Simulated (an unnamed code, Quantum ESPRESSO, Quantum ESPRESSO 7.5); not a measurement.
# Work-function anisotropy of W

Wanted: work functions of W face by face, under two functionals.

Method: plane-wave DFT, PBE, GBRV ultrasoft pseudopotentials (geometry and cross-check by the unnamed code with PAW datasets; geometry under PBE), in Quantum ESPRESSO 7.5.

Experimental background.

“Anisotropic work function of elemental crystals” (2019, arxiv:1902.07811) quotes from earlier work for W (clean single-crystal faces): work function of (110) (clean (110) face) 5.25 eV; work function of (100) (clean (100) face, which reconstructs) 4.65 eV; work function of (111) (clean (111) face) 4.47 eV.

Report form: the programs' logs are mostly left out.

**1. Set-up**

The cell holds 7 atoms: 7 W. Its edges and angles: a = 2.737 Å, b = 2.737 Å, c = 29.407 Å, α = 90.0°, β = 90.0°, γ = 70.5°. It derives from W. Vacuum lies along c.

**2. Geometry from the unnamed code of (110)**

The geometry comes first, from a plane-wave PAW code, so that the later runs on this slab share one structure.

The input, input.yaml:

```yaml
crystal:
  lattice:
    - [2.2344574285, -1.58, 0.0]
    - [2.2344574285, 1.58, 0.0]
    - [0.0, 0.0, 29.4067445713]
  atoms:
    - { symbol: W, position: [0.0, 0.0, 0.2720464341] }
    - { symbol: W, position: [0.5, 0.5, 0.3480309561] }
    - { symbol: W, position: [0.0, 0.0, 0.424015478] }
    - { symbol: W, position: [0.5, 0.5, 0.5] }
    - { symbol: W, position: [0.0, 0.0, 0.575984522] }
    - { symbol: W, position: [0.5, 0.5, 0.6519690439] }
    - { symbol: W, position: [0.0, 0.0, 0.7279535659] }
kpoints:
  mp_grid: { grid: [12, 12, 1] }
hamiltonian:
  xc: pbe
scf:
  occupations: { method: fermi_dirac, width: 0.1 }
  convergence: { dr2_threshold: 1.0e-08 }
efield:
  axis: 3
  dipole_correction: true
  ramp_position: 0.97
  ramp_width: 0.04
relax:
  f_tol: 0.01
  constraints: [{ sites: [2, 3, 4] }]
output:
  write_potential: true
  write_density: true
  volumetric_format: npy
```

Launch:

```
$ dft run input.yaml --threads 4 --pin off --max-ram 8192MiB --backend cpu --events-out ev --progress --plain --runs-dir out
```

Elapsed: 53 s, on 4 threads of Arm Neoverse V2, shared host; peak memory 0.85 GiB.

Relaxation path:

| step | energy less that of the first step (eV) | largest force component (eV/Å) |
| --- | --- | --- |
| 1 | 0.0000 | 0.6513 |
| 2 | 0.0867 | 1.3586 |
| 3 | -0.0250 | 0.0887 |
| 4 | -0.0258 | 0.0093 |

Relaxation step 2 was tried and not accepted.

The atoms that moved most (Å):

| atom | dx | dy | dz | length |
| --- | --- | --- | --- | --- |
| W6 | 0.000 | 0.000 | 0.038 | 0.038 |
| W2 | 0.000 | 0.000 | -0.038 | 0.038 |

Final coordinates:

```cif
data_structure
_symmetry_space_group_name_H-M 'P 1'
_symmetry_Int_Tables_number 1
_cell_length_a 2.7366
_cell_length_b 2.7366
_cell_length_c 29.4067
_cell_angle_alpha 90.000
_cell_angle_beta 90.000
_cell_angle_gamma 70.529
_cell_volume 207.64
loop_
_atom_site_label
_atom_site_type_symbol
_atom_site_fract_x
_atom_site_fract_y
_atom_site_fract_z
_atom_site_occupancy
W1 W 0.00000 0.00000 0.27219 1
W2 W 0.50000 0.50000 0.34675 1
W3 W 0.00000 0.00000 0.42402 1
W4 W 0.50000 0.50000 0.50000 1
W5 W 0.00000 0.00000 0.57598 1
W6 W 0.50000 0.50000 0.65325 1
W7 W 0.00000 0.00000 0.72781 1
```

The relaxation lowers the energy by 4 meV an atom. Held were the atoms numbered 3, 4 and 5; the forces quoted are those on the free ones.

Numbers from this step:

| Quantity | Value |
| --- | --- |
| free energy | -72690.9645 eV |
| energy at zero smearing | -72690.9001 eV |
| smearing term TS | 0.1287 eV |
| Fermi energy | 9.898 eV |
| symmetry operations | 4 |
| work function of the upper face | 4.832 eV |
| work function of the lower face | 4.832 eV |
| dipole along the normal | 2.76e-6 e·Å |

**3. SCF with pw.x of (110), PBE**

Both faces of the slab are alike, so a plain periodic cell serves and symmetry is kept.

Level of this step: plane-wave DFT, PBE, GBRV ultrasoft pseudopotentials (Quantum ESPRESSO 7.5).

The input, 110.pbe.in:

```
&control
  prefix = '110.pbe'
  outdir = './out'
  pseudo_dir = './pseudo'
  calculation = 'scf'
  tprnfor = .true.
/
&system
  ibrav = 0
  nat = 7
  ntyp = 1
  ecutwfc = 40
  ecutrho = 200
  occupations = 'smearing'
  smearing = 'mv'
  degauss = 0.02
/
&electrons
  conv_thr = 1e-07
  mixing_beta = 0.4
  electron_maxstep = 120
  mixing_mode = 'local-TF'
/
ATOMIC_SPECIES
  W   183.8400  w_pbe_v1.2.uspp.F.UPF
CELL_PARAMETERS angstrom
  2.23445742850000 -1.58000000000000 0.00000000000000
  2.23445742850000 1.58000000000000 0.00000000000000
  0.00000000000000 0.00000000000000 29.40674457130000
ATOMIC_POSITIONS crystal
  W   -0.000000000000 -0.000000000000 0.272186600165
  W   0.500000000000 0.500000000000 0.346745501067
  W   0.000000000000 0.000000000000 0.424015478000
  W   0.500000000000 0.500000000000 0.500000000000
  W   0.000000000000 0.000000000000 0.575984522000
  W   0.500000000000 0.500000000000 0.653254499428
  W   0.000000000000 0.000000000000 0.727813401036
K_POINTS automatic
  12 12 1 0 0 0
```

Launch:

```
$ OMP_NUM_THREADS=1 mpirun -n 4 pw.x -nk 4 -in 110.pbe.in > 110.pbe.out
```

Read from the output:

- free energy: -15153.3426 eV
- Fermi energy: 9.923 eV

**4. Potential by pp.x of (110)**

plot_num = 11 writes the bare and Hartree potential. It leaves out exchange and correlation, which fade slowly, so it flattens close to the surface.

The input, 110.pbe.pot.in:

```
&inputpp
  prefix = '110.pbe'
  outdir = './out'
  filplot = '110.pbe.pot.dat'
  plot_num = 11
/
```

Launch:

```
$ OMP_NUM_THREADS=1 mpirun -n 4 pp.x -in 110.pbe.pot.in > 110.pbe.pot.out
```

This step gave:

| Property | Result |
| --- | --- |
| work function of the upper face | 4.839 eV |
| slope of the potential above | 8.21e-4 eV/Å |
| upper vacuum line continued to the top atoms, over the Fermi level | 4.835 eV |
| work function of the lower face | 4.840 eV |
| slope of the potential below | -5.64e-4 eV/Å |
| lower vacuum line continued to the bottom atoms, over the Fermi level | 4.836 eV |

The potential energy, planar mean oscillates, so the rows of the table below give means over windows of 2.3 Å about each position, cut where the curve ends. Its maxima inside the range that stand out by 2 % of the span (Å: eV): 9.1: -3.21, 11.4: -2.58, 13.6: -2.87, 15.9: -2.87, 18.0: -2.58, 20.3: -3.21. Its minima: 8.0: -15.3, 10.2: -15.7, 12.5: -15.6, 14.7: -15.6, 16.9: -15.6, 19.2: -15.7, 21.4: -15.3.

Electrostatic potential energy of an electron; zero at the Fermi level. The potential energy, planar mean by z; means over each step:

z (Å), potential energy, planar mean (eV) and a bar from the least value:
```
     1.15        4.8 ##############################
     3.45        4.8 ##############################
     5.75        3.9 ############################
     8.05       -9.1 #
    10.35       -9.5 
    12.65       -9.5 #
    14.95       -9.5 
    17.25       -9.4 #
    19.55       -9.7 
    21.85       -7.7 ####
    24.15        4.6 #############################
    26.45        4.8 ##############################
    28.75        4.8 ##############################
```

**5. SCF with pw.x of (110), PBEsol**

The same atoms under a second functional.

Level of this step: plane-wave DFT, PBEsol, GBRV ultrasoft pseudopotentials (Quantum ESPRESSO 7.5).

110.pbesol.in is the input of step 3 with these lines changed:

```diff
@@ -1,3 +1,3 @@
 &control
-  prefix = '110.pbe'
+  prefix = '110.pbesol'
   outdir = './out'
@@ -24,3 +24,3 @@
 ATOMIC_SPECIES
-  W   183.8400  w_pbe_v1.2.uspp.F.UPF
+  W   183.8400  w_pbesol_v1.2.uspp.F.UPF
 CELL_PARAMETERS angstrom
```

Launch:

```
$ OMP_NUM_THREADS=1 mpirun -n 4 pw.x -nk 4 -in 110.pbesol.in > 110.pbesol.out
```

Read from the output:

```
free energy  : -15143.8853 eV
Fermi energy : 9.780 eV
```

**6. Electrostatic potential of (110)**

The input, 110.pbesol.pot.in:

```
&inputpp
  prefix = '110.pbesol'
  outdir = './out'
  filplot = '110.pbesol.pot.dat'
  plot_num = 11
/
```

Launch:

```
$ OMP_NUM_THREADS=1 mpirun -n 4 pp.x -in 110.pbesol.pot.in > 110.pbesol.pot.out
```

Read from the output:

| Quantity | Value |
| --- | --- |
| work function of the upper face | 4.946 eV |
| slope of the potential above | 7.41e-4 eV/Å |
| upper vacuum line continued to the top atoms, over the Fermi level | 4.942 eV |
| work function of the lower face | 4.946 eV |
| slope of the potential below | -5.08e-4 eV/Å |
| lower vacuum line continued to the bottom atoms, over the Fermi level | 4.943 eV |

On (110) the work function under PBEsol lies +0.11 eV from PBE's.

**7. Geometry from the unnamed code of (100)**

Level of this step: plane-wave DFT, PBE, unnamed-code PAW (unnamed code).

System of this step: W(100), 5 layers. The cell holds 5 atoms: 5 W. Cell: a = 3.160 Å, b = 3.160 Å, c = 22.320 Å, α = 90.0°, β = 90.0°, γ = 90.0°. It derives from W. Vacuum lies along c.

input.yaml, the sections that differ from step 2:

```yaml
crystal:
  lattice:
    - [3.16, 0.0, 0.0]
    - [0.0, 3.16, 0.0]
    - [0.0, 0.0, 22.32]
  atoms:
    - { symbol: W, position: [0.0, 0.0, 0.3584229391] }
    - { symbol: W, position: [0.5, 0.5, 0.4292114695] }
    - { symbol: W, position: [0.0, 0.0, 0.5] }
    - { symbol: W, position: [0.5, 0.5, 0.5707885305] }
    - { symbol: W, position: [0.0, 0.0, 0.6415770609] }
kpoints:
  mp_grid: { grid: [10, 10, 1] }
relax:
  f_tol: 0.01
  constraints: [{ sites: [2] }]
# hamiltonian, scf, efield, output: as in step 2
```

Launch:

```
$ dft run input.yaml --threads 4 --pin off --max-ram 8192MiB --backend cpu --events-out ev --progress --plain --runs-dir out
```

The job ended after 19 s (4 threads; peak memory 0.58 GiB; 73 s of CPU time).

Relaxation path:

| step | energy less that of the first step (eV) | largest force component (eV/Å) |
| --- | --- | --- |
| 1 | 0.0000 | 1.6387 |
| 2 | 0.2560 | 2.6825 |
| 3 | -0.2080 | 0.1786 |
| 4 | -0.2089 | 0.0616 |
| 5 | -0.2095 | 0.0058 |

Relaxation step 2 was tried and not accepted.

Forces are held to the 8 operations that the run works with; a distortion that breaks them can't arise in this run.

The atoms that moved most (Å):

| atom | dx | dy | dz | length |
| --- | --- | --- | --- | --- |
| W1 | 0.000 | 0.000 | 0.096 | 0.096 |
| W5 | 0.000 | 0.000 | -0.096 | 0.096 |
| W4 | 0.000 | 0.000 | 0.043 | 0.043 |
| W2 | 0.000 | 0.000 | -0.043 | 0.043 |

The relaxed structure:

```xyz
5
Lattice="3.1600 0.0000 0.0000 0.0000 3.1600 0.0000 0.0000 0.0000 22.3200" Properties=species:S:1:pos:R:3
W     0.0000    0.0000    8.0959
W     1.5800    1.5800    9.5369
W     0.0000    0.0000   11.1600
W     1.5800    1.5800   12.7831
W     0.0000    0.0000   14.2241
```

The relaxation lowers the energy by 42 meV an atom. Held were the atoms numbered 3; the forces quoted are those on the free ones.

Read from the output:

| Item | Value |
| --- | --- |
| free energy | -51919.1281 eV |
| energy at zero smearing | -51919.0308 eV |
| smearing term TS | 0.1947 eV |
| Fermi energy | 5.433 eV |
| symmetry operations | 8 |
| work function of the upper face | 4.154 eV |
| work function of the lower face | 4.154 eV |
| dipole along the normal | 1.29e-6 e·Å |

**8. Self-consistent run of (100), PBE**

Level of this step: plane-wave DFT, PBE, GBRV ultrasoft pseudopotentials (Quantum ESPRESSO 7.5).

The input, 100.pbe.in:

```
&control
  prefix = '100.pbe'
  outdir = './out'
  pseudo_dir = './pseudo'
  calculation = 'scf'
  tprnfor = .true.
/
&system
  ibrav = 0
  nat = 5
  ntyp = 1
  ecutwfc = 40
  ecutrho = 200
  occupations = 'smearing'
  smearing = 'mv'
  degauss = 0.02
/
&electrons
  conv_thr = 1e-07
  mixing_beta = 0.4
  electron_maxstep = 120
  mixing_mode = 'local-TF'
/
ATOMIC_SPECIES
  W   183.8400  w_pbe_v1.2.uspp.F.UPF
CELL_PARAMETERS angstrom
  3.16000000000000 0.00000000000000 0.00000000000000
  0.00000000000000 3.16000000000000 0.00000000000000
  0.00000000000000 0.00000000000000 22.32000000000000
ATOMIC_POSITIONS crystal
  W   -0.000000000000 0.000000000000 0.362718284780
  W   0.500000000000 0.500000000000 0.427280965382
  W   0.000000000000 0.000000000000 0.500000000000
  W   0.500000000000 0.500000000000 0.572719046998
  W   -0.000000000000 0.000000000000 0.637281731973
K_POINTS automatic
  10 10 1 0 0 0
```

Launch:

```
$ OMP_NUM_THREADS=1 mpirun -n 4 pw.x -nk 4 -in 100.pbe.in > 100.pbe.out
```

Read from the output:

| Quantity | Value |
| --- | --- |
| free energy | -10820.7590 eV |
| Fermi energy | 5.448 eV |

**9. Potential by pp.x of (100)**

The input, 100.pbe.pot.in:

```
&inputpp
  prefix = '100.pbe'
  outdir = './out'
  filplot = '100.pbe.pot.dat'
  plot_num = 11
/
```

Launch:

```
$ OMP_NUM_THREADS=1 mpirun -n 4 pp.x -in 100.pbe.pot.in > 100.pbe.pot.out
```

Numbers from this step:

```
work function of the upper face                                       : 4.161 eV
slope of the potential above                                          : 0.001006 eV/Å
upper vacuum line continued to the top atoms, over the Fermi level    : 4.156 eV
work function of the lower face                                       : 4.161 eV
slope of the potential below                                          : -7.45e-4 eV/Å
lower vacuum line continued to the bottom atoms, over the Fermi level : 4.157 eV
```

Electrostatic potential energy of an electron; zero at the Fermi level. The potential energy, planar mean by z:

| z (Å) | potential energy, planar mean (eV) |
| --- | --- |
| 0 | 4.16 |
| 1 | 4.16 |
| 2 | 4.16 |
| 3 | 4.16 |
| 4 | 4.16 |
| 5 | 4.11 |
| 6 | 3.73 |
| 7 | 0.380 |
| 8 | -10.1 |
| 9 | -10.0 |
| 10 | -9.10 |
| 11 | -10.4 |
| 12 | -8.03 |
| 13 | -10.7 |
| 14 | -10.5 |
| 15 | -3.19 |
| 16 | 3.30 |
| 17 | 4.06 |
| 18 | 4.15 |
| 19 | 4.16 |
| 20 | 4.16 |
| 21 | 4.16 |
| 22 | 4.16 |

**10. Ground state of (100), PBEsol**

Level of this step: plane-wave DFT, PBEsol, GBRV ultrasoft pseudopotentials (Quantum ESPRESSO 7.5).

100.pbesol.in is the input of step 8 with these lines changed:

```diff
@@ -1,3 +1,3 @@
 &control
-  prefix = '100.pbe'
+  prefix = '100.pbesol'
   outdir = './out'
@@ -24,3 +24,3 @@
 ATOMIC_SPECIES
-  W   183.8400  w_pbe_v1.2.uspp.F.UPF
+  W   183.8400  w_pbesol_v1.2.uspp.F.UPF
 CELL_PARAMETERS angstrom
```

Launch:

```
$ OMP_NUM_THREADS=1 mpirun -n 4 pw.x -nk 4 -in 100.pbesol.in > 100.pbesol.out
```

This step gave:

```
free energy  : -10813.7780 eV
Fermi energy : 5.321 eV
```

**11. Potential by pp.x of (100)**

The input, 100.pbesol.pot.in:

```
&inputpp
  prefix = '100.pbesol'
  outdir = './out'
  filplot = '100.pbesol.pot.dat'
  plot_num = 11
/
```

Launch:

```
$ OMP_NUM_THREADS=1 mpirun -n 4 pp.x -in 100.pbesol.pot.in > 100.pbesol.pot.out
```

This step gave:

```
work function of the upper face                                       : 4.260 eV
slope of the potential above                                          : 8.91e-4 eV/Å
upper vacuum line continued to the top atoms, over the Fermi level    : 4.255 eV
work function of the lower face                                       : 4.260 eV
slope of the potential below                                          : -6.59e-4 eV/Å
lower vacuum line continued to the bottom atoms, over the Fermi level : 4.256 eV
```

On (100) the work function under PBEsol lies +0.10 eV from PBE's.

**12. Relaxation with the unnamed code of (111)**

Level of this step: plane-wave DFT, PBE, unnamed-code PAW (unnamed code).

System of this step: W(111), 9 layers. The cell holds 9 atoms: 9 W. Cell: a = 4.469 Å, b = 4.469 Å, c = 23.298 Å, α = 90.0°, β = 90.0°, γ = 60.0°. It derives from W. Vacuum lies along c.

input.yaml, the sections that differ from step 7:

```yaml
crystal:
  lattice:
    - [4.4689148571, 0.0, 0.0]
    - [2.2344574285, 3.8701937936, 0.0]
    - [0.0, 0.0, 23.2977074026]
  atoms:
    - { symbol: W, position: [0.3333333333, 0.3333333333, 0.3433814264] }
    - { symbol: W, position: [0.6666666667, 0.6666666667, 0.3825360698] }
    - { symbol: W, position: [0.0, 0.0, 0.4216907132] }
    - { symbol: W, position: [0.3333333333, 0.3333333333, 0.4608453566] }
    - { symbol: W, position: [0.6666666667, 0.6666666667, 0.5] }
    - { symbol: W, position: [0.0, 0.0, 0.5391546434] }
    - { symbol: W, position: [0.3333333333, 0.3333333333, 0.5783092868] }
    - { symbol: W, position: [0.6666666667, 0.6666666667, 0.6174639302] }
    - { symbol: W, position: [0.0, 0.0, 0.6566185736] }
kpoints:
  mp_grid: { grid: [6, 6, 1] }
relax:
  f_tol: 0.01
  constraints: [{ sites: [2, 3, 4, 5, 6] }]
# hamiltonian, scf, efield, output: as in step 7
```

Launch:

```
$ dft run input.yaml --threads 4 --pin off --max-ram 8192MiB --backend cpu --events-out ev --progress --plain --runs-dir out
```

Elapsed: 24 s, on 4 threads; peak memory 0.93 GiB.

Step by step:

| step | energy less that of the first step (eV) | largest force component (eV/Å) |
| --- | --- | --- |
| 1 | 0.0000 | 2.3033 |
| 2 | -0.4322 | 1.1726 |
| 3 | -0.5115 | 0.2791 |
| 4 | -0.5166 | 0.0194 |
| 5 | -0.5166 | 0.0001 |

The atoms that moved most (Å):

| atom | dx | dy | dz | length |
| --- | --- | --- | --- | --- |
| W9 | 0.000 | 0.000 | -0.214 | 0.214 |
| W1 | 0.000 | 0.000 | 0.214 | 0.214 |
| W2 | 0.000 | 0.000 | 0.059 | 0.059 |
| W8 | 0.000 | 0.000 | -0.059 | 0.059 |

Final coordinates:

```cif
data_structure
_symmetry_space_group_name_H-M 'P 1'
_symmetry_Int_Tables_number 1
_cell_length_a 4.4689
_cell_length_b 4.4689
_cell_length_c 23.2977
_cell_angle_alpha 90.000
_cell_angle_beta 90.000
_cell_angle_gamma 60.000
_cell_volume 402.95
loop_
_atom_site_label
_atom_site_type_symbol
_atom_site_fract_x
_atom_site_fract_y
_atom_site_fract_z
_atom_site_occupancy
W1 W 0.33333 0.33333 0.35257 1
W2 W 0.66667 0.66667 0.38509 1
W3 W 0.00000 0.00000 0.42169 1
W4 W 0.33333 0.33333 0.46085 1
W5 W 0.66667 0.66667 0.50000 1
W6 W 0.00000 0.00000 0.53915 1
W7 W 0.33333 0.33333 0.57831 1
W8 W 0.66667 0.66667 0.61491 1
W9 W 0.00000 0.00000 0.64743 1
```

The relaxation lowers the energy by 57 meV an atom. Held were the atoms numbered 3, 4, 5, 6 and 7; the forces quoted are those on the free ones.

This step gave:

* free energy: -93455.4553 eV
* energy at zero smearing: -93455.3549 eV
* smearing term TS: 0.2006 eV
* Fermi energy: 5.402 eV
* gap by band count: 0.07561 eV
* symmetry operations: 6
* work function of the upper face: 4.062 eV
* work function of the lower face: 4.062 eV
* dipole along the normal: 4.73e-6 e·Å

(Part 1 of 2 ends here.)

[Logs are printed without paths, hosts, clocks, repeated set-up lines and the standing remarks that a program may print on its own settings, such as how far it seeks lower states.]

[Hosts, paths, dates, database ids (printed as entryN), source tags and the programs' standing remarks are cut or masked in the printed files.]

[Maps of the electrostatic potential energy from the unnamed code leave out the sawtooth potential of an applied field or a dipole correction, so their vacuum need not be flat; planar profiles and work functions include it.]
